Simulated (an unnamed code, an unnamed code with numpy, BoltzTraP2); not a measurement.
## What limits the mobility in MgS

Aim: how strongly do carriers in MgS couple to the lattice, and what mobility can be expected? The cell was relaxed beforehand at this level; its volume lies 0.8 % under that of the starting entry.

Program: the unnamed code. Level of theory: DFT PBEsol, scalar-relativistic, plane waves, PAW. Results are calculated unless marked as measured.

### Step 1. The structure

It takes space group F-43m (No. 216, cubic). The conventional cell has a = 5.652 Å, b = 5.652 Å, c = 5.652 Å, α = 90.00°, β = 90.00°, γ = 90.00°. Nearest to Mg lie 4 S at 2.45 Å. Nearest to S lie 4 Mg at 2.45 Å. Farther neighbours and most contacts between anions are not listed.

### Step 2. Tighter thresholds

The runs that follow take small differences, which need a base closer to rest than an ordinary relaxation gives.

The input, input.yaml:

```yaml
crystal:
  lattice:
    - [0.0, 2.825892051, 2.825892051]
    - [2.825892051, 0.0, 2.825892051]
    - [2.825892051, 2.825892051, 0.0]
  atoms:
    - { symbol: Mg, position: [0.0, 0.0, 0.0] }
    - { symbol: S, position: [0.25, 0.25, 0.25] }
kpoints:
  mp_grid: { grid: [8, 8, 8] }
hamiltonian:
  xc: pbesol
scf:
  occupations: { method: fixed }
output:
  forces: true
  stress: true
  eigenvalues: true
relax:
  adjacent_minimum: "off"
  f_tol: 0.001
  max_steps: 60
  cell: { stress_tol: 0.01 }
```

Started as:

```console
dft run input.yaml --threads 2 --pin off --max-ram 5120MiB --backend cpu --events-out ev --progress --plain --runs-dir out
```

Numbers of over 12 decimals in the logs are rounded to 6 here.

What it wrote:

```text
Engine: dft, aarch64-unknown-linux-gnu
Pseudopotentials: kind: paw
Pseudopotential: Mg, paw, valence charge 10, recommended cutoff 420 eV (normal), Mg.paw
Pseudopotential: S, paw, valence charge 6, recommended cutoff 420 eV (normal), S.paw
Functional definition: PBEsol
  exchange = pbesol_x
  correlation = pbesol_c
Crystal: 2 atoms, lattice volume = 45.133 Å³
[...]
--- Relaxed structure (1 steps of the walk, 1 accepted, 1 SCFs on fresh bases) ---
  F+E_penalty+E_count = -2799.76199166 eV   max|allowed force component| = 1.318e-16 eV/Å   (the final SCF, on the basis selected at the relaxed cell)
  cell:  # Å, volume = 45.1333 Å³
    - [0.0, 2.825892051, 2.825892051]
    - [2.825892051, 0.0, 2.825892051]
    - [2.825892051, 2.825892051, 0.0]
  atoms:
    - { symbol: Mg, position: [0.0, 0.0, 0.0] }
    - { symbol: S, position: [0.25, 0.25, 0.25] }
[key lines of the parts left out:]
SCF converged after 6 iterations
Free energy (F): -2799.761992 eV
Fermi energy:    3.110749 eV
P = ⅓ Tr σ = 0.0014 GPa (0.014 kbar)
```

Run time: 2.1 s. Hardware: 2 threads of Arm Neoverse V1, shared host; peak memory 0.29 GiB; 3.9 s of CPU time.

Little changed from the start: no atom moved by 0.005 Å and no cell edge by 0.1 %.

Numbers from this step:

```yaml
free_energy: -2799.7620 eV
pressure: 0.001421 GPa
energy_per_atom: -1399.8810 eV
volume_per_atom: 22.57 Å³
vbm_k: 0, 0, 0
cbm_k: 0, 0, 0
gap_on_the_ground_state_mesh: 3.320 eV
direct_gap_on_the_ground_state_mesh: 3.320 eV
```

### Step 3. Effective masses

Central differences along 13 directions give the curvature at each extremum. Two step lengths are used, which the caption names.

input.yaml, the sections that differ from step 2:

```yaml
scf:
  occupations: { method: gaussian, width: 0.01 }
  n_extra_bands: 8
output:
  eigenvalues: true
  eigenstates:
    kpoints:
      - [0.0, 0.0, 0.0]
      - [0.0, 0.003598038, 0.003598038]
      - [0.003598038, 0.0, 0.003598038]
      - [0.003598038, 0.003598038, 0.0]
      - [0.002544197, 0.002544197, 0.005088393]
      - [-0.002544197, 0.002544197, 0.0]
      - [0.002544197, 0.005088393, 0.002544197]
      - [-0.002544197, 0.0, 0.002544197]
      [... 151 more points cut here ...]
checkpoint:
  read: start.run
  write: ck
  compress: false
  write_wavefunctions: false
  write_every: 100000
# crystal, kpoints, hamiltonian: as in step 2
# relax: removed
```

What it wrote:

```text
Warning: checkpoint.read: basis.xc_grid differs: saved 2, current 1 (points along each axis for each point of the dense box; where the key is left out runs that use forces, runs that use the stress, dielectric runs by a finite field, finite-displacement phonons, runs of phonons.displacement_patterns under a GGA or a meta-GGA, phonons by method: dfpt, dielectric runs by the response, runs on support functions, runs on [...]
[...]
--- Band table (eV; the first three rows and the last of 29) ---
  k-point 0: bands = [... 4 lower, -8.1765, 3.1107, 3.1107, 3.1107, 6.4304, 10.9645, 10.9645, 10.9645, ... 4 higher]
  k-point 1: bands = [... 4 lower, -8.0863, 2.4074, 3.0567, 3.0567, 7.1066, 10.7735, 11.1429, 11.1429, ... 4 higher]
  k-point 2: bands = [... 4 lower, -7.8525, 1.2125, 2.9348, 2.9348, 7.9680, 10.7989, 11.1725, 11.1725, ... 4 higher]
  k-point 28: bands = [... 4 lower, -7.2344, 0.7806, 1.2295, 1.7478, 8.4929, 10.9984, 11.1582, 11.5370, ... 4 higher]
[key lines of the parts left out:]
SCF converged after 3 iterations
Free energy (F): -2799.762010 eV
Fermi energy:    4.770574 eV
```

It took 4.5 s on 2 threads; peak memory 0.3 GiB; 8.8 s of CPU time.

This step gave:

| Item | Value |
| --- | --- |
| gap | 3.320 eV |
| least direct gap at the extrema | 3.320 eV |

Principal masses from central differences at 0.008 and 0.03 1/Å; none where several bands meet, where no mass tensor could be fitted or where the gap at the point is too small for a parabola. Band extrema:

| band | point | k1 | k2 | k3 | valleys in the zone | degeneracy | E - E_VBM (eV) | direct gap there (eV) | m1 (m_e) | m2 (m_e) | m3 (m_e) | DOS mass of one valley (m_e) | conductivity mass (m_e) | non-parabolicity (1/eV) |
| --- | --- | --- | --- | --- | --- | --- | --- | --- | --- | --- | --- | --- | --- | --- |
| conduction | Γ | 0 | 0 | 0 | 1 | 1 | 3.32 | 3.32 | 0.249 | 0.249 | 0.249 | 0.249 | 0.249 | - |
| conduction | X | 0 | -0.5 | -0.5 | 3 | 1 | 3.705 | 4.756 | 0.381 | 0.381 | 0.601 | 0.444 | 0.434 | - |
| valence | Γ | 0 | 0 | 0 | 1 | 3 | 0 | 3.32 | - | - | - | - | - | - |

The refined gap is 3.320 eV, within a few meV of the value on the ground-state mesh. The valence top is threefold here, which spin–orbit coupling would split.

### Step 4. Deformation potentials

Levels of different cells share no zero. Differences between bands need none; single edges are taken against the potential at the nuclei and a deep semicore band.

This step: DFT PBEsol, scalar-relativistic, plane waves, PAW (unnamed code with numpy post-processing).

This step gave:

```
bulk modulus                            : 57.8 GPa
conduction volume potential             : -1.83 eV, from the deepest semicore band
valence volume potential                : 3.011 eV, from the deepest semicore band
C11                                     : 70.6 GPa
C12                                     : 51.3 GPa
C44                                     : 28 GPa
shear deformation potential b           : -0.873 eV (Bir-Pikus, valence band at Γ)
shear deformation potential d           : -3.441 eV (Bir-Pikus, valence band at Γ)
Ξu of the X valleys                     : 2.259 eV, Herring-Vogt Xi_u of that conduction valley
volume deformation potential of the gap : -4.841 eV, dE_gap/dlnV
pressure coefficient of the gap         : 83.8 meV/GPa
```

Central differences at +-0.005; hydro per unit volume strain; trig: xy = yz = xz; mean over a degenerate set; potential at the nuclei: smooth potential under a Gaussian of 0.2 Å, mean over atoms; neither reference gives absolute potentials. Deformation, by row:

| strain | band | point | kx (Å⁻¹) | ky (Å⁻¹) | kz (Å⁻¹) | dE/d(strain), from the electrostatic potential at the nuclei (eV) | the same from the deepest semicore band (eV) | lowest branch less the mean (eV) | highest branch less the mean (eV) |
| --- | --- | --- | --- | --- | --- | --- | --- | --- | --- |
| hydro | conduction | Γ | 0 | 0 | 0 | -3.371 | -1.83 | - | - |
| hydro | conduction | X | -1.112 | 0 | 0 | 2.342 | 3.883 | - | - |
| hydro | valence | Γ | 0 | 0 | 0 | 1.47 | 3.011 | 0 | 0 |
| zz | conduction | Γ | 0 | 0 | 0 | -3.374 | -1.823 | - | - |
| zz | conduction | X | -1.112 | 0 | 0 | 1.585 | 3.137 | - | - |
| zz | conduction | X | 0 | 0 | -1.112 | 3.844 | 5.395 | - | - |
| zz | valence | Γ | 0 | 0 | 0 | 1.469 | 3.021 | -1.747 | 0.873 |
| trig | conduction | Γ | 0 | 0 | 0 | -0.02 | -0.018 | - | - |
| trig | conduction | X | -1.112 | 0 | 0 | 0 | 0.001 | - | - |
| trig | valence | Γ | 0 | 0 | 0 | 0.002 | 0.003 | -11.92 | 5.96 |

One per cent more volume, by uniform scaling, moves the gap of 3.32 eV by -48 meV.

### Step 5. Linear response at Γ

The response to fields and displacements at Γ gives ε∞, the Born charges and the optical modes.

This step: DFT PBEsol, scalar-relativistic, plane waves, PAW (unnamed code).

input.yaml, the sections that differ from step 3:

```yaml
scf:
  occupations: { method: fixed }
output:
  eigenvalues: true
phonons:
  method: dfpt
  dielectric: true
  rigid_motions: translations
# crystal, kpoints, hamiltonian: as in step 3
# checkpoint: removed
```

What it wrote:

```text
[...]
Crystal: 2 atoms, lattice volume = 45.133 Å³
Basis set: ecut = 420 eV, 893 PW (Γ), exchange–correlation on 54×54×54 points (8 copies of the dense FFT grid, shifted against one another)
Bands: 12, of which v1, the nominal top of the filled ones, is band 8 counted from 1 (7 counted from 0)
Symmetry: 24 space group operations
k-points: 95 of 512 (irreducible under 4 space group operations, time reversal used)
[...]
optical modes at Γ + LO–TO along q̂ = [1.0000, 0.0000, 0.0000]:
      ω (cm⁻¹)  modes    IR ((D/Å)²/amu)
[...]
optical modes at Γ + LO–TO along q̂ = [0.0000, 1.0000, 0.0000]:
      ω (cm⁻¹)  modes    IR ((D/Å)²/amu)
        332.35      2            11.8927
        422.22      1             5.9464
  optical modes at Γ + LO–TO along q̂ = [0.0000, 0.0000, 1.0000]:
      ω (cm⁻¹)  modes    IR ((D/Å)²/amu)
        332.35      2            11.8927
        422.22      1             5.9464
[key lines of the parts left out:]
SCF converged after 7 iterations
Free energy (F): -2799.761992 eV
Fermi energy:    3.110748 eV
```

Elapsed: 22 s, on 2 threads; peak memory 0.46 GiB; 42 s of CPU time.

Numbers from this step:

```yaml
gamma_frequencies: 0, 0, 0, 332.4, 332.4, 332.4 cm⁻¹ (negative: imaginary), no LO-TO term
point_group: -43m
```

ε∞:

```
4.14 0.00 0.00
0.00 4.14 0.00
0.00 0.00 4.14
```

ε₀ (ions relaxed, fixed cell):

```
6.69 0.00 0.00
0.00 6.69 0.00
0.00 0.00 6.69
```

Born charge (rows field, columns displacement) (e), principal values of the symmetric part by kind of site:

| atom | atoms with these values | low | middle | high | mean |
| --- | --- | --- | --- | --- | --- |
| Mg1 | 1 | 1.89 | 1.89 | 1.89 | 1.89 |
| S2 | 1 | -1.89 | -1.89 | -1.89 | -1.89 |

In full for Mg1:

```
1.89 0.00 0.00
0.00 1.89 0.00
0.00 0.00 1.89
```

Transverse modes. Infrared lines, with heights relative to the strongest:

| position (cm⁻¹) | label | IR intensity ((D/A)^2/amu), degenerate modes summed, relative |
| --- | --- | --- |
| 332 | T2 | 100 |

No LO-TO term; unit eigenvectors of the mass-weighted matrix. Modes at Γ, with each element's share of the kinetic energy:

| mode | frequency (cm⁻¹) | symmetry | Mg % | S % |
| --- | --- | --- | --- | --- |
| 1 | 0.0 | T2 | 43 | 57 |
| 2 | 0.0 | T2 | 43 | 57 |
| 3 | 0.0 | T2 | 43 | 57 |
| 4 | 332.3 | T2 | 57 | 43 |
| 5 | 332.3 | T2 | 57 | 43 |
| 6 | 332.3 | T2 | 57 | 43 |

Displacements in mode 4 (332.3 cm⁻¹), the largest set to 1:
```
Mg1  0.00  0.00  1.00
S2   0.00  0.00 -0.76
```

The ions raise the dielectric constant from 4.14 to 6.69, as means over the axes. At Γ itself the modes leave out the LO-TO term; with it the longitudinal polar modes lie above their transverse partners.

### Step 6. Polaron and mobility models

The masses and dielectric data now enter closed formulas: Feynman's polaron for polar coupling, and, with the potentials and the stiffness, relaxation times for acoustic, polar and impurity scattering.

This step: DFT PBEsol, scalar-relativistic, plane waves, PAW (unnamed code with numpy post-processing).

This step gave:

```yaml
electron_hydrogenic_level: 75.9 meV, effective-mass donor or acceptor, conductivity mass and static constant
electron_bohr_radius: 14.2 Å
froehlich_estimate_of_the_gap_shift: -170.7 meV, zero-point, weak-coupling estimate
```

Parabolic valleys; elastic rates added, polar scattering with in-scattering (Rode's ladder). Electrons at 300 K, model:

| n = N_ionised (cm^-3) | mobility (cm²/Vs) | \|S\| (uV/K) | conductivity (S/cm) | power factor (uW/cm K²) |
| --- | --- | --- | --- | --- |
| 1.00e15 | 367 | 857 | 0.0588 | 0.0432 |
| 1.00e16 | 347 | 662 | 0.556 | 0.243 |
| 1.00e17 | 275 | 473 | 4.41 | 0.989 |
| 1.00e18 | 173 | 295 | 27.8 | 2.42 |
| 1.00e19 | 120 | 136 | 192 | 3.54 |
| 1.00e20 | 98 | 42 | 1570 | 2.72 |

Parabolic valleys; elastic rates added, polar scattering with in-scattering (Rode's ladder). Holes at 300 K, model:

| n = N_ionised (cm^-3) | mobility (cm²/Vs) | \|S\| (uV/K) | conductivity (S/cm) | power factor (uW/cm K²) |
| --- | --- | --- | --- | --- |
| 1.00e15 | 14.9 | 1270 | 0.00238 | 0.00384 |
| 1.00e16 | 14.8 | 1072 | 0.0236 | 0.0272 |
| 1.00e17 | 14.2 | 876 | 0.227 | 0.174 |
| 1.00e18 | 11.9 | 686 | 1.9 | 0.895 |
| 1.00e19 | 8.12 | 503 | 13 | 3.3 |
| 1.00e20 | 6.9 | 304 | 111 | 10.2 |

Isotropic Froehlich model, one effective LO mode; binding, v, w, mass and radius near 0 K, while the mobility takes v and w at 300 K. Polarons, by row:

| carrier | Froehlich alpha | alpha hw (meV) | Feynman binding energy (meV) | v | w | model mass v²/w² (band masses) | radius (Å) | Hellwarth mobility at 300 K (cm²/Vs) |
| --- | --- | --- | --- | --- | --- | --- | --- | --- |
| electron | 0.739 | 38.7 | 39.2 | 3.03 | 2.85 | 1.13 | 50.7 | 193 |
| hole | 2.52 | 132 | 138 | 3.29 | 2.59 | 1.62 | 7.74 | 6.4 |

300 K, model. The mobility by carriers; values in cm²/Vs:

| carriers (cm^-3) | electron, mobility | hole, mobility |
| --- | --- | --- |
| 1.0e15 | 367 | 14.9 |
| 1.0e16 | 347 | 14.8 |
| 1.0e17 | 275 | 14.2 |
| 1.0e18 | 173 | 11.9 |
| 1.0e19 | 120 | 8.12 |
| 1.0e20 | 98 | 6.9 |

Models at n = N_ionised = 1e16 cm^-3; no intervalley or optical deformation scattering. Table of electron mobility by temperature; values in cm²/Vs:

| temperature (K) | Hellwarth polaron | acoustic | polar optical | impurity | total |
| --- | --- | --- | --- | --- | --- |
| 100 | 4980 | 2.6e5 | 30600 | 6610 | 4530 |
| 150 | 925 | 1.4e5 | 3810 | 10300 | 2200 |
| 200 | 417 | 92300 | 1240 | 14200 | 990 |
| 300 | 193 | 50300 | 374 | 22900 | 347 |
| 400 | 132 | 32700 | 202 | 32500 | 195 |
| 500 | 105 | 23400 | 141 | 42700 | 138 |
| 700 | 79.2 | 14100 | 96 | 65100 | 94.7 |

Models at n = N_ionised = 1e16 cm^-3; no intervalley or optical deformation scattering. Hole mobility against temperature; values in cm²/Vs:

| temperature (K) | Hellwarth polaron | acoustic | polar optical | impurity | total |
| --- | --- | --- | --- | --- | --- |
| 100 | 165 | 415 | 1550 | 2490 | 234 |
| 150 | 30.4 | 226 | 192 | 4100 | 90.6 |
| 200 | 13.6 | 147 | 62.7 | 5870 | 40.7 |
| 300 | 6.4 | 79.9 | 18.8 | 9820 | 14.8 |
| 400 | 4.49 | 51.9 | 10.2 | 14200 | 8.37 |
| 500 | 3.65 | 37.1 | 7.11 | 19000 | 5.9 |
| 700 | 2.88 | 22.4 | 4.83 | 29500 | 3.9 |

Formulas: α = (e²/4πε₀ħ)(1/ε∞ − 1/ε₀)√(m/2ħω) with the density-of-states mass of one valley; Feynman's variational v and w at temperature (Ōsaka), with Hellwarth's mobility on the conductivity mass; acoustic rate ∝ D² kT g(E)/C; Brooks–Herring impurities; elastic rates added at each energy, and the polar term solved with its in-scattering on Rode's ladder of energies E ± ħω; hydrogenic level 13.6 eV · m/ε₀² on the conductivity mass. The relaxation-time rows were computed again from the same inputs, since a first pass had left out the in-scattering and read low.

The models took:

| Property | Result |
| --- | --- |
| masses from | DFT PBEsol, scalar-relativistic, plane waves, PAW  |
| coupling from | DFT PBEsol, scalar-relativistic, plane waves, PAW  |
| high-frequency dielectric tensor | 4.144  |
| static dielectric tensor | 6.688  |
| LO energy | 52.35 meV, effective (Hellwarth-Biaggio B) |
| longitudinal modulus | 85.3 GPa |
| potential reference | deepest semicore band  |
| electron DOS mass | 0.249 m_e, one valley and band |
| electron conductivity mass | 0.249 m_e |
| electron valleys or bands | 1  |
| electron deformation potential | 1.83 eV (0.5 at least) |
| hole DOS mass | 2.91 m_e, one valley and band |
| hole conductivity mass | 1.45 m_e |
| hole valleys or bands | 3  |
| hole deformation potential | 3.01 eV (0.5 at least) |

### Step 7. Results

| Property | Result |
| --- | --- |
| electron polaron | α = 0.739, binding 39.2 meV, Hellwarth mobility (polar modes) 193 cm²/Vs at 300 K |
| hole polaron | α = 2.52, binding 138 meV, Hellwarth mobility (polar modes) 6.4 cm²/Vs at 300 K |
| electron mobility, model, 300 K, 1e17 cm⁻³ | 275 cm²/Vs |
| hole mobility, model, 300 K, 1e17 cm⁻³ | 14.2 cm²/Vs |
| electron hydrogenic level | 75.9 meV, effective-mass donor or acceptor, conductivity mass and static constant |
| electron bohr radius | 14.2 Å |
| Fröhlich estimate of the gap shift | -170.7 meV, zero-point, weak-coupling estimate |

**Reading.** The relaxation-time mobilities include in-scattering, computed again from the inputs after a first pass without it. The electron couples weakly to the polar modes (α under 1), and a band picture holds. The hole couples with intermediate strength, and forms a large polaron of raised mass. The continuum model cannot tell whether a carrier traps itself on a few atoms, as holes do in many halides and oxides. Two models stand side by side: the polaron model dresses the carrier and counts polar modes alone, while the relaxation-time model keeps the bare mass and adds acoustic and impurity scattering, so their mobilities need not agree. Hellwarth's formula also reads low where kT is well under the phonon energy, by about 3kT/2ħω. For electrons at 300 K and 1e16 cm⁻³ the polar optical scattering limits the model's mobility. For holes at 300 K and 1e16 cm⁻³ the polar optical scattering limits the model's mobility. These are closed-form models on parabolic, isotropic bands, good for trends. They leave out intervalley, optical deformation and piezoelectric scattering, so where polar coupling is weak the mobilities can be several times too high, for holes up to ten times. Semilocal functionals usually give gaps that are too small, and light masses that are too light along with them. Without spin–orbit coupling the valence top is threefold; the coupling would split off one band and change the heavy-hole masses.

[Launcher and loader lines and one remark on files are left out of these logs.]

[Logs are printed without paths, hosts, clocks, repeated set-up lines and the standing remarks that a program may print on its own settings, such as how far it seeks lower states.]

[Hosts, paths, dates, database ids (printed as entryN), source tags and the programs' standing remarks are cut or masked in the printed files.]
